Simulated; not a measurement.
# The substitutional impurity Mo_Si in SiC (P6_3mc) at charge 0, part 2 of 2

Wanted: the geometry of Mo_Si at charge 0 in SiC (P6_3mc), and the states that it brings. We take a cell of 108 host atoms with 1 Si taken out and 1 Mo put in.

Plane-wave PAW DFT, r2SCAN; relaxation and single points of a defect supercell.

So far: The starting structure; Relaxing the atoms, r2SCAN.

**3. Levels and charges at this geometry**

Level of this step: plane-wave PAW DFT, r2SCAN; single point of a neutral defect supercell on the structure relaxed with r2SCAN; PAW set soft_1.

Defect states can disperse in a cell of this size, so the energy is taken again at a 2×2×2 shifted mesh, on the relaxed structure. This run also reports how far each state near the gap is spread.

The sampling is now a 2×2×2 shifted mesh.

Input file q0.point/input.yaml:

```yaml
crystal:
  checkpoint: "../q0.relax.run"
  host: checkpoint
basis:
  ecutwfc: 500
  xc_grid: 2
hamiltonian:
  xc: r2scan
  pseudopotentials: { kind: paw, paw: { folder: soft_1 } }
kpoints:
  mp_grid: { grid: [2, 2, 2], shift: [0.5, 0.5, 0.5] }
scf:
  occupations: { method: fermi_dirac, width: 0.01 }
  max_iter: 60
output:
  forces: true
  eigenvalues: true
  charged_corrections:
    epsilon: [7.09, 7.09, 7.35]
    static_epsilon: [10.43, 10.43, 10.95]
    defect_position: [0.666667, 0.666667, 0.499722]
  eigenstates: { localisation: true }
  populations: true
  band_densities: [{ bands: [v1, v1] }, { bands: [c1, c1] }]
  write_density: true
  write_potential: true
  volumetric_format: npy
checkpoint:
  read: "../q0.relax.run"
  write: "../q0.point.run"
  compress: false
  write_wavefunctions: false
  write_every: 100000
```

Launch:

```console
> dft run input.yaml --threads 4 --pin off --max-ram 15073MiB --backend cpu --events-out ev --progress --plain --runs-dir out
```

Numbers of over 12 decimals in the logs are rounded to 6 here.

Output:

```text
[...]
crystal.checkpoint: the structure is that of <dir>, a `relax` run, at its step 9: its result, under r2scan at a charge of 0 e; 108 atoms read, 0 with a starting moment; crystal.structure_sha256 for this input is
[...]
Crystal: 108 atoms, lattice volume = 1116.095 Å³
Basis set: ecut = 500 eV, 28399 PW (Γ), exchange–correlation on 144×144×240 points (8 copies of the dense FFT grid, shifted against one another)
Bands: 329, of which v1, the nominal top of the filled ones, is band 221 counted from 1 (220 counted from 0)
Symmetry: 1 space group operations
[...]
k-points: 4 of 8 (time reversal used)
[...]
SCF iter   9: F=-52455.713124 eV  HF=-52455.713124 eV  |F-HF|=6.00e-9  |Δ(HF+E_count)|=   3.31e-7  Δρ=1.66e-6  dr2=2.44e-8  dr2_τ=2.04e-9  ethr=2.26e-11  ⟨swp⟩=14.0  Hψ=9633  notcnv=0
SCF 1 converged in 9 iterations: F = -52455.713124 eV  dr2 = 2.44e-8
[...]
SCF converged after 9 iterations
Free energy (F): -52455.713124 eV
[...]
Internal energy: -52455.702440 eV  (E = F + TS)
E sigma→0 (E₀):  -52455.707782 eV
Entropy (-TS):   -0.010684 eV (-0.099 meV/atom)
Fermi energy:    11.402529 eV
[...]
--- Forces (eV/Å), atoms counted from 1 ---
  atom   1  Si     0.04611835    -0.02350258     0.01775040
  atom   2  Si    -0.06011248     0.03771670     0.06003952
  [... 2 atoms left out ...]
  atom   5  Si     0.15046785    -0.07352958     0.08563856
  [... 23 atoms left out ...]
  atom  29  Si     0.00860644    -0.09472276     0.18100546
  [... 23 atoms left out ...]
  atom  53  Si     0.13358183    -0.09567377     0.07396305
  [... 5 atoms left out ...]
  atom  59  C     -0.44225967    -0.16210573    -0.32364957
  [... 3 atoms left out ...]
  atom  63  Si    -0.03750118     0.04501027     0.12618691
  [... 7 atoms left out ...]
  atom  71  C      0.16648166    -0.12650175     0.38302428
  [... 17 atoms left out ...]
  atom  89  Si     0.08184671     0.04512157     0.17428825
  [... 11 atoms left out ...]
  atom 101  Mo    -0.35780619     0.16969664     0.09541307
  [... 2 atoms left out ...]
  atom 104  C      0.42052848    -0.20209391     0.00796440
  [... 2 atoms left out ...]
  atom 107  C     -0.07168263     0.46315379    -0.31449314
  [... 1 atom left out ...]
  max |Σ_I F_I| component: 6.50e-2 eV/Å
--- Band table (eV) ---
[...]
[... further k-points left out ...]
--- Löwdin populations: 108 sites ---
  site symbol       q [e]
     0     Si      2.9326
     1     Si      2.9342
  [... 2 atoms left out ...]
     4     Si      2.9770
  [... 23 atoms left out ...]
    28     Si      2.9572
  [... 23 atoms left out ...]
    52     Si      2.9768
  [... 5 atoms left out ...]
    58      C      4.8776
  [... 3 atoms left out ...]
    62     Si      2.9584
  [... 7 atoms left out ...]
    70      C      4.8900
  [... 17 atoms left out ...]
    88     Si      2.9576
  [... 11 atoms left out ...]
   100     Mo     13.1770
  [... 2 atoms left out ...]
   103      C      4.9072
  [... 2 atoms left out ...]
   106      C      4.8773
  [... 1 atom left out ...]
  spilling = 0.009973 (of n_electrons = 442.000000)
--- Band densities, each state counted as filled ---
  window                                       electrons  max residual (eV)  cut levels
  bands: [v1, v1]                               2.000000             2.7e-9           0
  bands: [c1, c1]                               2.000000             3.9e-4           0
```

Elapsed: 4.2 min, on 4 threads of Arm Neoverse V1, shared host; peak memory 8.2 GiB.

In the SCF lines HF is the Harris–Foulkes energy and dr2 the Hartree energy of the density residual, in eV; the loop may stop once dr2 is under the threshold and the program's other checks hold. Hψ counts applications of the Hamiltonian.

Under r2SCAN at a 2×2×2 shifted mesh the largest force component on this structure is 0.46 eV/Å, so it isn't at rest in these settings.

From eigenstates.tsv, first k-point; energies on the run's zero. The participation number counts the atoms that a state is spread over, of 108; bands count from 0.

| spin | band | energy (eV) | occupation | participation | largest share on | share |
| --- | --- | --- | --- | --- | --- | --- |
| both | 215 | 8.922 | 2.00 | 68.9 | C8 | 0.03 |
| both | 216 | 9.025 | 2.00 | 76.7 | C108 | 0.02 |
| both | 217 | 9.066 | 2.00 | 76.1 | C94 | 0.02 |
| both | 218 | 9.130 | 2.00 | 74.1 | C103 | 0.03 |
| both | 219 | 9.258 | 2.00 | 79.2 | C82 | 0.02 |
| both | 220 | 11.390 | 1.57 | 3.2 | Mo101 | 0.55 |
| both | 221 | 11.654 | 0.00 | 3.3 | Mo101 | 0.54 |
| both | 222 | 12.123 | 0.00 | 36.8 | Mo101 | 0.13 |
| both | 223 | 12.247 | 0.00 | 38.1 | Mo101 | 0.13 |
| both | 224 | 12.557 | 0.00 | 27.3 | Mo101 | 0.16 |
| both | 225 | 12.655 | 0.00 | 77.3 | Mo101 | 0.05 |

Valence electrons by atom (Löwdin), nearest atoms first, with the excess over far atoms of the same element, which can also hold differences between inequivalent host sites (the log counts sites from 0):

```csv
atom,distance from the centre (Å),electrons,excess
Mo101,0.06,13.177,-
C59,1.99,4.878,-0.100
C107,1.99,4.877,-0.101
C71,1.99,4.890,-0.088
C104,2.07,4.907,-0.071
Si5,3.08,2.977,0.035
Si53,3.08,2.977,0.035
Si63,3.09,2.958,0.017
```

Valence density in the ac plane at fractional y = 0.667, through the centre, with atoms of Si and C and Mo within 0.45 Å of it. It is the smooth field of the valence electrons, not physical close to the nuclei.

Values in e/Å³, 13 rows by 16 columns, each cell a mean:
```
0.6 0.3 0.2 0.2 0.4 0.6 0.4 0.2 0.2 0.3 0.6 0.5 0.3 0.2 0.2 0.5
1.5 0.8 0.3 0.4 1.1 1.6 1.1 0.4 0.3 0.8 1.5 1.4 0.5 0.3 0.5 1.3
0.4 0.3 0.2 0.3 0.3 0.4 0.3 0.3 0.2 0.3 0.4 0.3 0.3 0.2 0.3 0.3
0.1 0.2 0.6 0.5 0.2 0.1 0.2 0.5 0.6 0.2 0.1 0.1 0.3 0.6 0.4 0.1
0.1 0.2 0.4 0.4 0.2 0.1 0.2 0.4 0.4 0.2 0.1 0.1 0.3 0.4 0.3 0.1
0.2 0.3 0.4 0.3 0.3 0.2 0.3 0.3 0.3 0.4 0.8 0.6 0.3 0.4 0.3 0.2
0.2 0.4 0.3 0.4 0.3 0.2 0.3 0.3 0.3 1.8 5.6 4.6 0.9 0.3 0.4 0.3
1.1 0.5 0.2 0.2 0.8 1.2 0.7 0.2 0.2 0.5 1.3 1.0 0.3 0.1 0.3 1.0
1.1 0.6 0.3 0.4 0.9 1.1 0.8 0.4 0.3 0.8 1.3 1.1 0.5 0.3 0.5 1.0
0.1 0.2 0.3 0.3 0.1 0.1 0.1 0.3 0.3 0.2 0.1 0.1 0.2 0.3 0.2 0.1
0.1 0.3 0.7 0.5 0.2 0.1 0.2 0.6 0.7 0.3 0.1 0.1 0.4 0.7 0.4 0.1
0.1 0.2 0.3 0.2 0.1 0.1 0.1 0.2 0.3 0.2 0.1 0.1 0.2 0.3 0.2 0.1
0.2 0.4 0.5 0.5 0.4 0.2 0.4 0.5 0.5 0.4 0.2 0.3 0.5 0.5 0.5 0.3
```
Columns run along a (9.2 Å), rows up along c (15.1 Å). Atoms in or near the plane, at fractional coordinates: Si at (0.00, 0.50), Si at (0.00, 0.00), C at (0.00, 0.87), C at (0.00, 0.37), Si at (0.33, 0.50), Si at (0.33, 0.00), C at (0.33, 0.87), C at (0.33, 0.37), Mo at (0.67, 0.50), Si at (0.67, 0.00), C at (0.67, 0.87), C at (0.66, 0.36).

Electrostatic potential energy in the ac plane at fractional y = 0.667, through the centre, with atoms of Si and C and Mo within 0.45 Å of it. With pseudopotentials it is smooth inside the atoms' cores, unlike the true potential.

Ten even steps from '0' (-37 eV) to '9' (13 eV), each cell a mean:
```
33689973333799863335899843
67999998668999997678999987
03899984005899982016999961
24887786226877884237877873
99987899999887899999877899
99999999999999999999999999
99998899999988999999988999
99887789999877899999877899
99987889999887899999888899
99999999999999999999999999
57899987567999985457999986
53589863543799830002799743
33689963334899830002799853
67999998668999986568999987
03899984015999983248999961
25887785226877872027877863
99987899999887898889877899
99999999999999999999999999
99998899999988999999988999
99877789999877899999877899
99987889999887899999878899
99999999999999999999999999
57899987557999986568999986
53589863443799853534899743
```
Columns run along a (9.2 Å; values clipped at the 3rd and 97th percentile), rows up along c (15.1 Å). Atoms in or near the plane, at fractional coordinates: Si at (0.00, 0.50), Si at (0.00, 0.00), C at (0.00, 0.87), C at (0.00, 0.37), Si at (0.33, 0.50), Si at (0.33, 0.00), C at (0.33, 0.87), C at (0.33, 0.37), Mo at (0.67, 0.50), Si at (0.67, 0.00), C at (0.67, 0.87), C at (0.66, 0.36).

**4. Summary of results**

* charge: 0
* total moment: none, the run has no spin polarisation
* energy over the lowest state of this charge, uncorrected: 0.83 eV
* energy gained in the first finished relaxation of this state as set up: 4.71 eV, from the randomly displaced start
* largest displacement from the ideal sites: 0.18 Å
* neighbours of Mo101: C 2.01, C 2.01, C 2.01, C 2.01, Si 3.06, Si 3.06, Si 3.08, Si 3.09, Si 3.10, Si 3.10, Si 3.10, Si 3.11, Si 3.11 Å
* move of Mo101 off its site: 0.06 Å
* states at the filling edge: filled in part

At charge 0 the cell relaxes by 4.71 eV from its start (a figure that depends in part on that start) in its first finished relaxation; after the last one (r2SCAN) atoms stand up to 0.18 Å from the ideal sites. place-levels (r2SCAN) holds charge 0 at 2 μB (lowest) and 0 μB (0.83 eV over the lowest), and puts (+1/0) at 0.89 eV and (0/−1) at 2.42 eV (with band filling) above the valence top, with a gap of 2.37 eV. Another run of this charge, with another spin or start, lies 0.83 eV lower under r2SCAN at a 2×2×2 shifted mesh, so this is not the ground state. The energy fell by 4.712 eV from the randomly displaced start; against the sites as typed, C104 ends farthest off, by 0.18 Å, once the mean shift is taken out. Under r2SCAN at a 2×2×2 shifted mesh, some levels at the filling edge are filled in part, under a smearing of 0.01 eV. Keep in mind: r2SCAN makes the gap too small and tends to spread out bound carriers; force components of up to 0.46 eV/Å remain in a run at the final settings.

[Logs are printed without paths, hosts, clocks, repeated set-up lines and the standing remarks that a program may print on its own settings, such as how far it seeks lower states.]

[Hosts, paths, dates, database ids (printed as entryN), source tags and the programs' standing remarks are cut or masked in the printed files.]

[A defect's name tells the site on which it was built; relaxed atoms can leave that site.]

[For some hosts the program warned that the k-mesh of the response run may be too coarse for force constants and the static dielectric constant; such warnings are not shown here.]
